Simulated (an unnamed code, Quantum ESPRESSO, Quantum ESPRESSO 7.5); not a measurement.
## The work function of Pt(111), 5 layers, level by level

Aim: the work function of each face of Pt(111), 5 layers, and how it moves with functional, pseudopotentials and boundary condition.

Main program and level: Quantum ESPRESSO 7.5; plane-wave DFT, PBE, GBRV ultrasoft pseudopotentials (geometry and cross-check by the unnamed code with PAW datasets; geometry under PBE).

The experiments to compare with:

“Anisotropic work function of elemental crystals” (2019, arxiv:1902.07811) quotes from earlier work for Pt (clean (111) face): work function (clean (111) face) 5.91 eV.

## Step 1: The structure

The cell holds 5 atoms: 5 Pt. Cell: a = 2.772 Å, b = 2.772 Å, c = 25.053 Å, α = 90.0°, β = 90.0°, γ = 60.0°. It derives from Pt. Vacuum lies along c.

## Step 2: Relaxation with the unnamed code

A relaxation in the unnamed code fixes the structure of this slab for the runs on it.

input.yaml

```yaml
crystal:
  lattice:
    - [2.7718585823, 0.0, 0.0]
    - [1.3859292911, 2.4004999479, 0.0]
    - [0.0, 0.0, 25.0528522209]
  atoms:
    - { symbol: Pt, position: [0.6666666667, 0.6666666667, 0.3193249188] }
    - { symbol: Pt, position: [0.0, 0.0, 0.4096624594] }
    - { symbol: Pt, position: [0.3333333333, 0.3333333333, 0.5] }
    - { symbol: Pt, position: [0.6666666667, 0.6666666667, 0.5903375406] }
    - { symbol: Pt, position: [0.0, 0.0, 0.6806750812] }
kpoints:
  mp_grid: { grid: [12, 12, 1] }
hamiltonian:
  xc: pbe
scf:
  occupations: { method: fermi_dirac, width: 0.1 }
  convergence: { dr2_threshold: 1.0e-08 }
efield:
  axis: 3
  dipole_correction: true
  ramp_position: 0.97
  ramp_width: 0.04
relax:
  f_tol: 0.01
  constraints: [{ sites: [2] }]
output:
  write_potential: true
  write_density: true
  volumetric_format: npy
```

Launch:

```console
dft run input.yaml --threads 4 --pin off --max-ram 8192MiB --backend cpu --events-out ev --progress --plain --runs-dir out
```

Numbers of over 12 decimals in the logs are rounded to 6 here.

Log:

```text
Engine: dft, x86_64-unknown-linux-gnu
Pseudopotentials: kind: paw
Pseudopotential: Pt, paw, valence charge 18, recommended cutoff 420 eV (normal), Pt.paw
Functional definition: PBE
  parameter kappa = 0.804
  parameter beta = 0.066725
  exchange = pbe_x(kappa = kappa, mu = beta*pi^2/3)
  correlation = pbe_c(beta = beta)
Crystal: 5 atoms, lattice volume = 166.698 Å³
Basis set: ecut = 420 eV, 3287 PW (Γ), exchange–correlation on 40×40×360 points (8 copies of the dense FFT grid, shifted against one another)
Bands: 54, of which v1, the nominal top of the filled ones, is band 45 counted from 1 (44 counted from 0)
Symmetry: 6 space group operations
k-points: 19 of 144 (time reversal used)
Non-local potential: Pt, projectors of the file, l = 0: 3, l = 1: 2, l = 2: 2, l = 3: 1
PAW form: soft (Blöchl's): semilocal exchange-correlation on the pseudo side does not see the compensation charge
PAW one-centre angular grid: Pt, 590 points (default); XC on 64 Gauss nodes
Initial density: superposition of atomic densities (neutral atoms: chi_scale 0, normalization atom), corrected by the library's trained network
Initial wavefunctions: pseudopotential atomic-orbital guess
Functional: x = pbe(κ = 0.804, μ = 0.219515), c = pbe(β = 0.066725)
SCF iter   1: F=—  HF=-62614.011808 eV  |F-HF|=—  |Δ(HF+E_count)|=         —  Δρ=9.53e-3  dr2=1.57e0  ethr=1.77e-3  p=0.000 e·Å  D=2.73e-4 V/Å  ΔV_dip=-0.01 eV  dr2_dipole=2.53e-4  V_vac-E_F(+/−)=5.18/5.18 eV  ⟨swp⟩=8.4  Hψ=4539  notcnv=0  defer=6
efield: sawtooth ramp at fractional position 0.9700 (set: `efield.ramp_position`, or a place that a band, a saddle search or an elastic batch's reference lends), width 0.0400; the density the first Hamiltonian is built on has a dipole p = 0.000 e·Å; the dipole correction subtracts the counter field D = 2.73e-4 V/Å, which shifts the + side's vacuum level by -0.01 eV against the − side's; the planar-averaged density in the ramp window peaks in size at 1.1e-5 e/Å³
preconditioner: auto → LDOS  [metal: Δε(μ)=0.015 eV  Ē_g=7.553 eV  σ=0.100 eV  W_gap=0.04  n_scr=18 (ndim 8)  ℏωp=20.3 eV  f_vac=0.502  D(μ)=9.03/eV (n_scr^D=102)  β→1.0]
SCF iter   2: F=—  HF=-62613.991182 eV  |F-HF|=—  |Δ(HF+E_count)|=   2.06e-2  Δρ=4.66e-3  dr2=1.87e-1  ethr=1.74e-3  p=0.000 e·Å  D=2.87e-4 V/Å  ΔV_dip=-0.01 eV  dr2_dipole=1.50e-4  V_vac-E_F(+/−)=5.63/5.64 eV  ⟨swp⟩=1.7  Hψ=1235  notcnv=0  defer=8
SCF iter   3: F=—  HF=-62613.989144 eV  |F-HF|=—  |Δ(HF+E_count)|=   2.04e-3  Δρ=2.50e-3  dr2=7.87e-2  ethr=2.08e-4  p=-0.000 e·Å  D=-2.81e-4 V/Å  ΔV_dip=0.01 eV  dr2_dipole=3.81e-5  V_vac-E_F(+/−)=5.60/5.59 eV  ⟨swp⟩=2.4  Hψ=1453  notcnv=0  defer=14
SCF iter   4: F=—  HF=-62613.984235 eV  |F-HF|=—  |Δ(HF+E_count)|=   4.91e-3  Δρ=5.61e-4  dr2=2.28e-3  ethr=8.74e-5  p=0.000 e·Å  D=4.03e-5 V/Å  ΔV_dip=-0.00 eV  dr2_dipole=3.14e-5  V_vac-E_F(+/−)=5.70/5.70 eV  ⟨swp⟩=2.1  Hψ=1406  notcnv=0  defer=14
SCF iter   5: F=—  HF=-62613.984032 eV  |F-HF|=—  |Δ(HF+E_count)|=   2.03e-4  Δρ=1.97e-4  dr2=6.45e-5  ethr=2.53e-6  p=-0.000 e·Å  D=-5.03e-5 V/Å  ΔV_dip=0.00 eV  dr2_dipole=1.94e-5  V_vac-E_F(+/−)=5.68/5.68 eV  ⟨swp⟩=2.6  Hψ=1583  notcnv=0  defer=14
SCF iter   6: F=—  HF=-62613.984073 eV  |F-HF|=—  |Δ(HF+E_count)|=   4.13e-5  Δρ=4.56e-5  dr2=1.72e-5  ethr=7.17e-8  p=-0.000 e·Å  D=-1.33e-5 V/Å  ΔV_dip=0.00 eV  dr2_dipole=4.83e-6  V_vac-E_F(+/−)=5.67/5.67 eV  ⟨swp⟩=2.4  Hψ=1631  notcnv=0  defer=14
SCF iter   7: F=—  HF=-62613.984074 eV  |F-HF|=—  |Δ(HF+E_count)|=   7.00e-7  Δρ=2.20e-5  dr2=3.12e-6  ethr=1.91e-8  p=-0.000 e·Å  D=-1.09e-5 V/Å  ΔV_dip=0.00 eV  dr2_dipole=9.07e-7  V_vac-E_F(+/−)=5.67/5.67 eV  ⟨swp⟩=1.3  Hψ=1097  notcnv=0  defer=14
SCF iter   8: F=—  HF=-62613.984067 eV  |F-HF|=—  |Δ(HF+E_count)|=   7.10e-6  Δρ=1.00e-5  dr2=5.71e-7  ethr=3.46e-9  p=0.000 e·Å  D=8.36e-7 V/Å  ΔV_dip=-0.00 eV  dr2_dipole=4.35e-8  V_vac-E_F(+/−)=5.67/5.67 eV  ⟨swp⟩=1.6  Hψ=1174  notcnv=0  defer=13
SCF iter   9: F=—  HF=-62613.984067 eV  |F-HF|=—  |Δ(HF+E_count)|=   6.43e-8  Δρ=5.60e-6  dr2=1.59e-7  ethr=6.34e-10  p=-0.000 e·Å  D=-3.89e-7 V/Å  ΔV_dip=0.00 eV  dr2_dipole=3.70e-12  V_vac-E_F(+/−)=5.67/5.67 eV  ⟨swp⟩=1.5  Hψ=1187  notcnv=0  defer=13
SCF iter  10: F=—  HF=-62613.984067 eV  |F-HF|=—  |Δ(HF+E_count)|=   4.47e-8  Δρ=2.70e-6  dr2=3.58e-8  ethr=1.77e-10  p=0.000 e·Å  D=1.13e-6 V/Å  ΔV_dip=-0.00 eV  dr2_dipole=1.10e-9  V_vac-E_F(+/−)=5.67/5.67 eV  ⟨swp⟩=1.3  Hψ=1052  notcnv=0  defer=13
SCF iter  11: F=-62613.984067 eV  HF=-62613.984067 eV  |F-HF|=1.75e-10  |Δ(HF+E_count)|=   1.41e-8  Δρ=5.91e-7  dr2=2.03e-9  ethr=1.11e-11  p=0.000 e·Å  D=5.18e-7 V/Å  ΔV_dip=-0.00 eV  dr2_dipole=2.89e-10  V_vac-E_F(+/−)=5.67/5.67 eV  ⟨swp⟩=10.0  Hψ=7036  notcnv=0
SCF 1 converged in 11 iterations: F = -62613.984067 eV  dr2 = 2.03e-9
  greatest PAW one-centre occupation: 1.000 electrons in one spin orbital (limit 2), on the Pt atom at site 2 (counted from 0), in its partial waves of l = 0
relax step   1: F+E_penalty+E_count = -62613.98406694 eV  Δ(F+E_penalty+E_count) = +0.000e0 eV  max|allowed force component| = 5.461e-1 eV/Å  Δτ_max = 0.0000 Å  (11 SCF iters, accepted)
Initial density: handed on by an earlier stage of this run
Initial wavefunctions: those handed on with the density
iter 1 solved again at ethr=3.21e-4 eV; its pass at ethr=3.10e-3 eV (dr2=2.89e-1 eV) is discarded
SCF iter   1: F=—  HF=-62614.077313 eV  |F-HF|=—  |Δ(HF+E_count)|=         —  Δρ=1.58e-2  dr2=2.80e-1  ethr=3.21e-4  p=-0.000 e·Å  D=-1.18e-6 V/Å  ΔV_dip=0.00 eV  dr2_dipole=7.97e-9  V_vac-E_F(+/−)=5.75/5.75 eV  ⟨swp⟩=1.8  Hψ=4275  notcnv=0  defer=12
efield: sawtooth ramp at fractional position 0.9700 (set: `efield.ramp_position`, or a place that a band, a saddle search or an elastic batch's reference lends), width 0.0400; the density the first Hamiltonian is built on has a dipole p = -0.000 e·Å; the dipole correction subtracts the counter field D = -1.18e-6 V/Å, which shifts the + side's vacuum level by +0.00 eV against the − side's; the planar-averaged density in the ramp window peaks in size at 9.7e-7 e/Å³
preconditioner: auto → LDOS  [metal: Δε(μ)=0.003 eV  Ē_g=7.406 eV  σ=0.100 eV  W_gap=0.01  n_scr=18 (ndim 8)  ℏωp=20.3 eV  f_vac=0.488  D(μ)=9.06/eV (n_scr^D=102)  β→1.0]
SCF iter   2: F=—  HF=-62614.071976 eV  |F-HF|=—  |Δ(HF+E_count)|=   5.34e-3  Δρ=7.79e-3  dr2=3.27e-1  ethr=3.12e-4  p=0.001 e·Å  D=1.20e-3 V/Å  ΔV_dip=-0.03 eV  dr2_dipole=1.46e-2  V_vac-E_F(+/−)=5.61/5.64 eV  ⟨swp⟩=2.7  Hψ=1830  notcnv=0  defer=13
[...]
SCF iter   6: F=—  HF=-62614.040705 eV  |F-HF|=—  |Δ(HF+E_count)|=   2.76e-5  Δρ=1.23e-4  dr2=6.44e-5  ethr=8.45e-7  p=0.000 e·Å  D=9.95e-6 V/Å  ΔV_dip=-0.00 eV  dr2_dipole=2.35e-6  V_vac-E_F(+/−)=5.72/5.72 eV  ⟨swp⟩=1.2  Hψ=1082  notcnv=0  defer=21
SCF iter   7: F=—  HF=-62614.040727 eV  |F-HF|=—  |Δ(HF+E_count)|=   2.20e-5  Δρ=3.96e-5  dr2=1.13e-5  ethr=7.16e-8  p=0.000 e·Å  D=8.49e-6 V/Å  ΔV_dip=-0.00 eV  dr2_dipole=1.94e-6  V_vac-E_F(+/−)=5.72/5.72 eV  ⟨swp⟩=2.1  Hψ=1478  notcnv=0  defer=21
SCF iter   8: F=—  HF=-62614.040714 eV  |F-HF|=—  |Δ(HF+E_count)|=   1.25e-5  Δρ=1.55e-5  dr2=1.33e-6  ethr=1.25e-8  p=0.000 e·Å  D=3.56e-6 V/Å  ΔV_dip=-0.00 eV  dr2_dipole=1.28e-7  V_vac-E_F(+/−)=5.72/5.72 eV  ⟨swp⟩=1.2  Hψ=1046  notcnv=0  defer=21
SCF iter   9: F=—  HF=-62614.040717 eV  |F-HF|=—  |Δ(HF+E_count)|=   2.82e-6  Δρ=6.41e-6  dr2=1.57e-7  ethr=1.48e-9  p=-0.000 e·Å  D=-2.00e-6 V/Å  ΔV_dip=0.00 eV  dr2_dipole=7.21e-10  V_vac-E_F(+/−)=5.72/5.72 eV  ⟨swp⟩=2.1  Hψ=1310  notcnv=0  defer=21
SCF iter  10: F=—  HF=-62614.040717 eV  |F-HF|=—  |Δ(HF+E_count)|=   4.63e-8  Δρ=2.21e-6  dr2=3.36e-8  ethr=1.75e-10  p=0.000 e·Å  D=7.91e-7 V/Å  ΔV_dip=-0.00 eV  dr2_dipole=2.38e-9  V_vac-E_F(+/−)=5.72/5.72 eV  ⟨swp⟩=2.2  Hψ=1510  notcnv=0  defer=21
SCF iter  11: F=-62614.040717 eV  HF=-62614.040717 eV  |F-HF|=4.45e-9  |Δ(HF+E_count)|=   2.44e-9  Δρ=1.08e-6  dr2=8.25e-9  ethr=1.11e-11  p=-0.000 e·Å  D=-1.41e-6 V/Å  ΔV_dip=0.00 eV  dr2_dipole=7.91e-10  V_vac-E_F(+/−)=5.72/5.72 eV  ⟨swp⟩=10.1  Hψ=7277  notcnv=0
SCF 3 converged in 11 iterations: F = -62614.040717 eV  dr2 = 8.25e-9
relax step   3: F+E_penalty+E_count = -62614.04071718 eV  Δ(F+E_penalty+E_count) = -1.744e-2 eV  max|allowed force component| = 5.627e-2 eV/Å  Δτ_max = 0.0738 Å  (11 SCF iters, accepted)
SCF iter   1: F=—  HF=-62614.041567 eV  |F-HF|=—  |Δ(HF+E_count)|=         —  Δρ=1.05e-3  dr2=2.09e-3  ethr=4.00e-5  p=-0.000 e·Å  D=-1.49e-6 V/Å  ΔV_dip=0.00 eV  dr2_dipole=4.17e-10  V_vac-E_F(+/−)=5.73/5.73 eV  ⟨swp⟩=2.3  Hψ=1940  notcnv=0  defer=21
efield: sawtooth ramp at fractional position 0.9700 (set: `efield.ramp_position`, or a place that a band, a saddle search or an elastic batch's reference lends), width 0.0400; the density the first Hamiltonian is built on has a dipole p = -0.000 e·Å; the dipole correction subtracts the counter field D = -1.49e-6 V/Å, which shifts the + side's vacuum level by +0.00 eV against the − side's; the planar-averaged density in the ramp window peaks in size at 3.3e-6 e/Å³
preconditioner: auto → LDOS  [metal: Δε(μ)=0.022 eV  Ē_g=7.445 eV  σ=0.100 eV  W_gap=0.06  n_scr=18 (ndim 8)  ℏωp=20.3 eV  f_vac=0.492  D(μ)=9.37/eV (n_scr^D=114)  β→1.0]
SCF iter   2: F=—  HF=-62614.041473 eV  |F-HF|=—  |Δ(HF+E_count)|=   9.46e-5  Δρ=5.06e-4  dr2=1.92e-3  ethr=2.32e-6  p=0.000 e·Å  D=7.49e-5 V/Å  ΔV_dip=-0.00 eV  dr2_dipole=6.57e-5  V_vac-E_F(+/−)=5.72/5.72 eV  ⟨swp⟩=2.7  Hψ=1858  notcnv=0  defer=21
SCF iter   3: F=—  HF=-62614.041272 eV  |F-HF|=—  |Δ(HF+E_count)|=   2.01e-4  Δρ=1.98e-4  dr2=3.33e-4  ethr=2.14e-6  p=0.000 e·Å  D=2.72e-5 V/Å  ΔV_dip=-0.00 eV  dr2_dipole=1.66e-5  V_vac-E_F(+/−)=5.73/5.73 eV  ⟨swp⟩=2.0  Hψ=1463  notcnv=0  defer=21
SCF iter   4: F=—  HF=-62614.041271 eV  |F-HF|=—  |Δ(HF+E_count)|=   4.69e-7  Δρ=1.01e-4  dr2=8.94e-5  ethr=3.70e-7  p=0.000 e·Å  D=1.29e-5 V/Å  ΔV_dip=-0.00 eV  dr2_dipole=1.14e-6  V_vac-E_F(+/−)=5.73/5.73 eV  ⟨swp⟩=2.0  Hψ=1478  notcnv=0  defer=21
SCF iter   5: F=—  HF=-62614.041268 eV  |F-HF|=—  |Δ(HF+E_count)|=   3.10e-6  Δρ=4.03e-5  dr2=9.83e-6  ethr=9.94e-8  p=0.000 e·Å  D=1.66e-6 V/Å  ΔV_dip=-0.00 eV  dr2_dipole=8.75e-8  V_vac-E_F(+/−)=5.73/5.73 eV  ⟨swp⟩=2.0  Hψ=1479  notcnv=0  defer=21
SCF iter   6: F=—  HF=-62614.041266 eV  |F-HF|=—  |Δ(HF+E_count)|=   1.78e-6  Δρ=1.82e-5  dr2=9.54e-7  ethr=1.09e-8  p=-0.000 e·Å  D=-2.65e-6 V/Å  ΔV_dip=0.00 eV  dr2_dipole=7.95e-8  V_vac-E_F(+/−)=5.73/5.73 eV  ⟨swp⟩=2.0  Hψ=1499  notcnv=0  defer=21
SCF iter   7: F=—  HF=-62614.041266 eV  |F-HF|=—  |Δ(HF+E_count)|=   1.43e-7  Δρ=6.60e-6  dr2=3.23e-7  ethr=1.06e-9  p=-0.000 e·Å  D=-2.56e-6 V/Å  ΔV_dip=0.00 eV  dr2_dipole=6.01e-8  V_vac-E_F(+/−)=5.73/5.73 eV  ⟨swp⟩=1.2  Hψ=1068  notcnv=0  defer=21
SCF iter   8: F=—  HF=-62614.041266 eV  |F-HF|=—  |Δ(HF+E_count)|=   4.20e-8  Δρ=2.16e-6  dr2=2.14e-8  ethr=3.58e-10  p=-0.000 e·Å  D=-1.02e-6 V/Å  ΔV_dip=0.00 eV  dr2_dipole=2.12e-9  V_vac-E_F(+/−)=5.73/5.73 eV  ⟨swp⟩=1.1  Hψ=1008  notcnv=0  defer=21
SCF iter   9: F=-62614.041266 eV  HF=-62614.041266 eV  |F-HF|=1.46e-10  |Δ(HF+E_count)|=   9.48e-9  Δρ=9.95e-7  dr2=3.36e-9  ethr=1.11e-11  p=-0.000 e·Å  D=-8.88e-7 V/Å  ΔV_dip=0.00 eV  dr2_dipole=6.72e-11  V_vac-E_F(+/−)=5.73/5.73 eV  ⟨swp⟩=9.4  Hψ=6967  notcnv=0
SCF 4 converged in 9 iterations: F = -62614.041266 eV  dr2 = 3.36e-9
relax step   4: F+E_penalty+E_count = -62614.04126639 eV  Δ(F+E_penalty+E_count) = -5.492e-4 eV  max|allowed force component| = 1.606e-3 eV/Å  Δτ_max = 0.0119 Å  (9 SCF iters, accepted)
NSCF: frozen V_eff on 19 k-points
the band table was solved once a step of the walk had ended and its energy, with any forces and stress, was formed, with the checks that follow a solve (5172 applications of the Hamiltonian). They found nothing against the state; the energy, forces and stress were not computed again (output.eigenvalues in the input reference)
SCF converged after 9 iterations
Free energy (F): -62614.041266 eV
Harris-Foulkes:  -62614.041266 eV  (|F-HF|=1.46e-10)
Internal energy: -62613.745499 eV  (E = F + TS)
E sigma→0 (E₀):  -62613.893383 eV
Entropy (-TS):   -0.295768 eV (-59.154 meV/atom)
Fermi energy:    7.384407 eV
Dipole field:    D = -0.000013 V/Å  (p = -0.000012 e·Å, saw-weighted, corrected)
Work function:   Φ+ = 5.7293 eV   Φ− = 5.7290 eV
Levels:          The Fermi level and band energies are counted from a zero that moves with the ramp; work functions are not
--- Per-component energies (eV) ---
  E_band       = -2050.877569
  E_kinetic    = 3183.069709
  E_local      = -142771.429197  (includes V_loc(G=0)·N_el)
  E_nonlocal   = 1000.082402
  E_hartree    = 69744.924117
  E_xc         = -1305.883381
  E_vxc        = -1509.972329  (∫ρ·V_xc dr)
  E_paw        = -47269.961966  (= ΣΔE_a)
  E_vpaw       = -1442.473181  (= ΣTr[D̂ρ^β])
  E_aug_tail   = 0.001030  (compensation charges beyond the density's cutoff)
  E_efield     = 0.000000  (sawtooth field / dipole correction)
  E_vefield    = 0.000292  (∫n·V_field dr)
  E_ewald      = 54805.451787
  E_smearing   = -0.295768  (= −TS)
  E_closure    = 0.000000  (closes the sum)
  Σ components = -62614.041266   (vs F -62614.041266, Δ=0.00e0)
--- Forces (eV/Å), atoms counted from 1 ---
  atom   1  Pt    -0.00000000     0.00000000     0.00160367
  atom   2  Pt     0.00000000     0.00000000     0.00102832
  atom   3  Pt     0.00000000     0.00000000     0.00000441
  atom   4  Pt     0.00000000    -0.00000000    -0.00102950
  atom   5  Pt    -0.00000000    -0.00000000    -0.00160602
  max |Σ_I F_I| component: 8.75e-7 eV/Å
--- Band table (eV; the first three rows and the last of 19) ---
  k-point 0: bands = [... 41 lower, 6.0636, 6.0636, 6.5358, 6.5358, 7.0972, 7.0972, 7.1874, 7.3569, ... 5 higher]
  k-point 1: bands = [... 41 lower, 6.0672, 6.0691, 6.2596, 6.4644, 6.5270, 7.0187, 7.0936, 7.3666, ... 5 higher]
  k-point 2: bands = [... 41 lower, 5.5564, 5.8023, 6.0337, 6.4994, 6.5031, 7.0769, 7.3885, 7.6489, ... 5 higher]
  k-point 18: bands = [... 41 lower, 6.8300, 7.0431, 7.1465, 7.1465, 12.2022, 12.2022, 12.2711, 12.9413, ... 5 higher]
--- Relaxed structure (4 steps of the walk, 4 accepted, 0 SCFs on fresh bases) ---
  F+E_penalty+E_count = -62614.04126639 eV   max|allowed force component| = 1.606e-3 eV/Å
  atoms:
    - { symbol: Pt, position: [0.666667, 0.666667, 0.314092] }
    - { symbol: Pt, position: [0, -6.702036102547912e-19, 0.407659] }
    - { symbol: Pt, position: [0.333333, 0.333333, 0.500000] }
    - { symbol: Pt, position: [0.666667, 0.666667, 0.592341] }
    - { symbol: Pt, position: [0, 1.750216253855135e-18, 0.685908] }
```

Elapsed: 13 s, on 4 threads of Intel Xeon Platinum 8488C (Sapphire Rapids), shared host; peak memory 0.62 GiB; 49 s of CPU time.

The steps of the relaxation:

```csv
step,energy less that of the first step (eV),largest force component (eV/Å)
1,0.0000,0.5461
2,-0.0392,0.2982
3,-0.0567,0.0563
4,-0.0572,0.0016
```

The atoms that moved most (Å):

```csv
atom,dx,dy,dz,length
Pt5,0.000,0.000,0.131,0.131
Pt1,0.000,0.000,-0.131,0.131
Pt4,0.000,0.000,0.050,0.050
Pt2,0.000,0.000,-0.050,0.050
```

Final coordinates:

```xyz
5
Lattice="2.7719 0.0000 0.0000 1.3859 2.4005 0.0000 0.0000 0.0000 25.0529" Properties=species:S:1:pos:R:3
Pt    2.7719    1.6003    7.8689
Pt    0.0000    0.0000   10.2130
Pt    1.3859    0.8002   12.5264
Pt    2.7719    1.6003   14.8398
Pt    0.0000    0.0000   17.1839
```

The relaxation lowers the energy by 11 meV an atom. Held were the atoms numbered 3; the forces quoted are those on the free ones.

Read from the output:

```
free energy                     : -62614.0413 eV
energy at zero smearing         : -62613.8934 eV
smearing term TS                : 0.2958 eV
Fermi energy                    : 7.384 eV
symmetry operations             : 6
work function of the upper face : 5.729 eV
work function of the lower face : 5.729 eV
dipole along the normal         : -1.19e-5 e·Å
```

(Continued in part 2 of 6.)

[Logs are printed without paths, hosts, clocks, repeated set-up lines and the standing remarks that a program may print on its own settings, such as how far it seeks lower states.]

[Hosts, paths, dates, database ids (printed as entryN), source tags and the programs' standing remarks are cut or masked in the printed files.]

[Maps of the electrostatic potential energy from the unnamed code leave out the sawtooth potential of an applied field or a dipole correction, so their vacuum need not be flat; planar profiles and work functions include it.]
